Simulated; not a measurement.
# Bands by layer and vacuum level of the (001) face of hcp Mg (6-atom slab), part 2 of 2

Wanted: the bands by layer, the work function or ionisation potential, and valence spectra of the (001) face of hcp Mg (6-atom slab).

From the literature, measured:
- Work function, clean Mg(0001) work function: 3.84 eV (clean Mg surface, quoted literature value; literature value quoted for comparison; surface orientation of the measured sample not stated explicitly). Quoted in “O adsorption and incipient oxidation of the Mg(0001) surface”, 2003, arxiv:cond-mat/0307038.
- Relaxation, expansion of first interlayer distance relative to bulk spacing: 1.7 % (clean Mg(0001), quoted literature value; literature value quoted for comparison; temperature not stated). Quoted in “O adsorption and incipient oxidation of the Mg(0001) surface”, 2003, arxiv:cond-mat/0307038.

DFT, PBEsol, plane-wave PAW, scalar-relativistic; PAW set soft_1.

So far, work function, upper face (eV): step 3 (relaxation) 3.77; step 4 (bands by layer) 3.77.

### 5. Z+1 stand-in on atom 1

System of this step: Mg23Al. The cell holds 24 atoms: 1 Al and 23 Mg. Its edges and angles: a = 6.419 Å, b = 6.419 Å, c = 29.026 Å, α = 90.0°, β = 90.0°, γ = 120.0°. It derives from Mg. Regions: L1, 4 atoms (1 Al and 3 Mg); L2, 4 atoms (4 Mg); L3, 4 atoms (4 Mg); rest, 12 atoms (12 Mg). Vacuum lies along c.

An atom with a screened core hole acts much like the next element, so total energies with that element on different sites give core-level shifts. The cell is repeated 2×2×1 to part the stand-in from its images.

File input.yaml:

```yaml
crystal:
  lattice:
    - [6.4186, 0.0, 0.0]
    - [-3.2093, 5.5586706568, 0.0]
    - [0.0, 0.0, 29.02575]
  atoms:
    - { symbol: Al, position: [0.1666666667, 0.3333333333, 0.7222076454] }
    - { symbol: Mg, position: [0.1666666667, 0.8333333333, 0.7222076454] }
    - { symbol: Mg, position: [0.6666666667, 0.3333333333, 0.7222076454] }
    - { symbol: Mg, position: [0.6666666667, 0.8333333333, 0.7222076454] }
    - { symbol: Mg, position: [0.3333333333, 0.1666666667, 0.6326962807] }
    - { symbol: Mg, position: [0.3333333333, 0.6666666667, 0.6326962807] }
    - { symbol: Mg, position: [0.8333333333, 0.1666666667, 0.6326962807] }
    - { symbol: Mg, position: [0.8333333333, 0.6666666667, 0.6326962807] }
    - { symbol: Mg, position: [0.1666666667, 0.3333333333, 0.544876532] }
    - { symbol: Mg, position: [0.1666666667, 0.8333333333, 0.544876532] }
    - { symbol: Mg, position: [0.6666666667, 0.3333333333, 0.544876532] }
    - { symbol: Mg, position: [0.6666666667, 0.8333333333, 0.544876532] }
    - { symbol: Mg, position: [0.3333333333, 0.1666666667, 0.455123468] }
    - { symbol: Mg, position: [0.3333333333, 0.6666666667, 0.455123468] }
    - { symbol: Mg, position: [0.8333333333, 0.1666666667, 0.455123468] }
    - { symbol: Mg, position: [0.8333333333, 0.6666666667, 0.455123468] }
    - { symbol: Mg, position: [0.1666666667, 0.3333333333, 0.3673037193] }
    - { symbol: Mg, position: [0.1666666667, 0.8333333333, 0.3673037193] }
    - { symbol: Mg, position: [0.6666666667, 0.3333333333, 0.3673037193] }
    - { symbol: Mg, position: [0.6666666667, 0.8333333333, 0.3673037193] }
    - { symbol: Mg, position: [0.3333333333, 0.1666666667, 0.2777923546] }
    - { symbol: Mg, position: [0.3333333333, 0.6666666667, 0.2777923546] }
    - { symbol: Mg, position: [0.8333333333, 0.1666666667, 0.2777923546] }
    - { symbol: Mg, position: [0.8333333333, 0.6666666667, 0.2777923546] }
kpoints:
  mp_grid: { grid: [6, 6, 1] }
scf:
  occupations: { method: fermi_dirac, width: 0.05 }
  n_extra_bands: 10
hamiltonian:
  xc: pbesol
  pseudopotentials: { kind: paw, paw: { folder: soft_1 }, xc_functional: pbe }
output:
  forces: true
  write_potential: true
  volumetric_format: []
efield:
  axis: 3
  dipole_correction: true
```

The run is started by

```bash
> dft run input.yaml --threads 4 --pin off --max-ram 14336MiB --backend cpu --events-out ev --progress --plain --runs-dir out
```

Wall time 50 s (4 threads of Intel Xeon at 2.50GHz (Skylake/Cascade Lake), shared host); peak memory 2.8 GiB; 2.8 min of CPU time.

This step gave:

| Quantity | Value |
| --- | --- |
| free energy | -44498.5958 eV |
| energy at zero smearing | -44498.5398 eV |
| smearing term TS | 0.1119 eV |
| Fermi energy | 1.199 eV |
| symmetry operations | 6 |

### 6. Z+1 stand-in on atom 5

System of this step: Mg23Al. The cell holds 24 atoms: 23 Mg and 1 Al. Its edges and angles: a = 6.419 Å, b = 6.419 Å, c = 29.026 Å, α = 90.0°, β = 90.0°, γ = 120.0°. It derives from Mg. Regions: L1, 4 atoms (4 Mg); L2, 4 atoms (1 Al and 3 Mg); L3, 4 atoms (4 Mg); rest, 12 atoms (12 Mg). Vacuum lies along c.

The same swap on atom 5.

input.yaml, as its differences from that of step 5:

```diff
@@ -6,3 +6,3 @@
   atoms:
-    - { symbol: Al, position: [0.1666666667, 0.3333333333, 0.7222076454] }
+    - { symbol: Mg, position: [0.1666666667, 0.3333333333, 0.7222076454] }
     - { symbol: Mg, position: [0.1666666667, 0.8333333333, 0.7222076454] }
@@ -10,3 +10,3 @@
     - { symbol: Mg, position: [0.6666666667, 0.8333333333, 0.7222076454] }
-    - { symbol: Mg, position: [0.3333333333, 0.1666666667, 0.6326962807] }
+    - { symbol: Al, position: [0.3333333333, 0.1666666667, 0.6326962807] }
     - { symbol: Mg, position: [0.3333333333, 0.6666666667, 0.6326962807] }
```

The job ended after 47 s (4 threads; peak memory 2.8 GiB).

This step gave:

| Property | Result |
| --- | --- |
| free energy | -44498.7775 eV |
| energy at zero smearing | -44498.7233 eV |
| smearing term TS | 0.1084 eV |
| Fermi energy | 1.214 eV |

### 7. Z+1 stand-in on atom 9

System of this step: Mg23Al. The cell holds 24 atoms: 23 Mg and 1 Al. Cell: a = 6.419 Å, b = 6.419 Å, c = 29.026 Å, α = 90.0°, β = 90.0°, γ = 120.0°. It derives from Mg. Regions: L1, 4 atoms (4 Mg); L2, 4 atoms (4 Mg); L3, 4 atoms (1 Al and 3 Mg); rest, 12 atoms (12 Mg). Vacuum lies along c.

The same swap on atom 9.

input.yaml, as its differences from that of step 6:

```diff
@@ -10,3 +10,3 @@
     - { symbol: Mg, position: [0.6666666667, 0.8333333333, 0.7222076454] }
-    - { symbol: Al, position: [0.3333333333, 0.1666666667, 0.6326962807] }
+    - { symbol: Mg, position: [0.3333333333, 0.1666666667, 0.6326962807] }
     - { symbol: Mg, position: [0.3333333333, 0.6666666667, 0.6326962807] }
@@ -14,3 +14,3 @@
     - { symbol: Mg, position: [0.8333333333, 0.6666666667, 0.6326962807] }
-    - { symbol: Mg, position: [0.1666666667, 0.3333333333, 0.544876532] }
+    - { symbol: Al, position: [0.1666666667, 0.3333333333, 0.544876532] }
     - { symbol: Mg, position: [0.1666666667, 0.8333333333, 0.544876532] }
```

Wall time 53 s (4 threads); peak memory 2.8 GiB; 2.9 min of CPU time.

Numbers from this step:

* free energy: -44498.7720 eV
* energy at zero smearing: -44498.7157 eV
* smearing term TS: 0.1125 eV
* Fermi energy: 1.206 eV

### 8. Shifts from the Z+1 runs

An atom with a screened core hole acts like the next element, so the difference of two such total energies is the shift between the two sites; positive is more bound. Shifts count from the last listed atom of each element.

```tsv
atom	region	replaced by	shell meant	free energy (eV)	shift (eV)
Mg1	layer 1	Al	2p	-44498.596	+0.18
Mg5	layer 2	Al	2p	-44498.777	-0.01
Mg9	layer 3	Al	2p	-44498.772	+0.00
```

The stand-in's nearest image is 6.4 Å away. The method gives no absolute levels and the same shift for every shell of an atom.

### 9. What came out

| Item | Value |
| --- | --- |
| work function | 3.77 eV |
| Mg core shifts among the listed atoms, from the last listed one | -0.01 to +0.18 eV |

What this shows: The Fermi level of the (001) face of hcp Mg (6-atom slab) lies 3.77 eV below the vacuum. These regions are too coarse for a count of the upper face's surface states. Core shifts by the Z+1 route: Mg -0.01 to +0.18 eV. Among the sites run, the most bound Mg 2p level is that of Mg1 (layer 1), bonded to 9 Mg; the least bound, 0.18 eV shallower, that of Mg5 (layer 2), tied with Mg9, bonded to 12 Mg. Against experiment, the work function is 3.77 eV here and 3.84 eV measured (quoted in “O adsorption and incipient oxidation of the Mg(0001) surface”, 2003, arxiv:cond-mat/0307038), 0.07 eV lower in the calculation. Small or evenly spaced maxima in the DOS and spectra can be ripples of the k-mesh or the slab's few quantum-well levels. The slab's own atoms span 12.9 Å, so bulk bands appear as a few quantum-well levels, and states of the two faces can mix.

[Logs are printed without paths, hosts, clocks, repeated set-up lines and the standing remarks that a program may print on its own settings, such as how far it seeks lower states.]

[Hosts, paths, dates, database ids (printed as entryN), source tags and the programs' standing remarks are cut or masked in the printed files.]

[Maps of the electrostatic potential energy from the program leave out the sawtooth potential of an applied field or a dipole correction, so their vacuum need not be flat; work functions include it.]
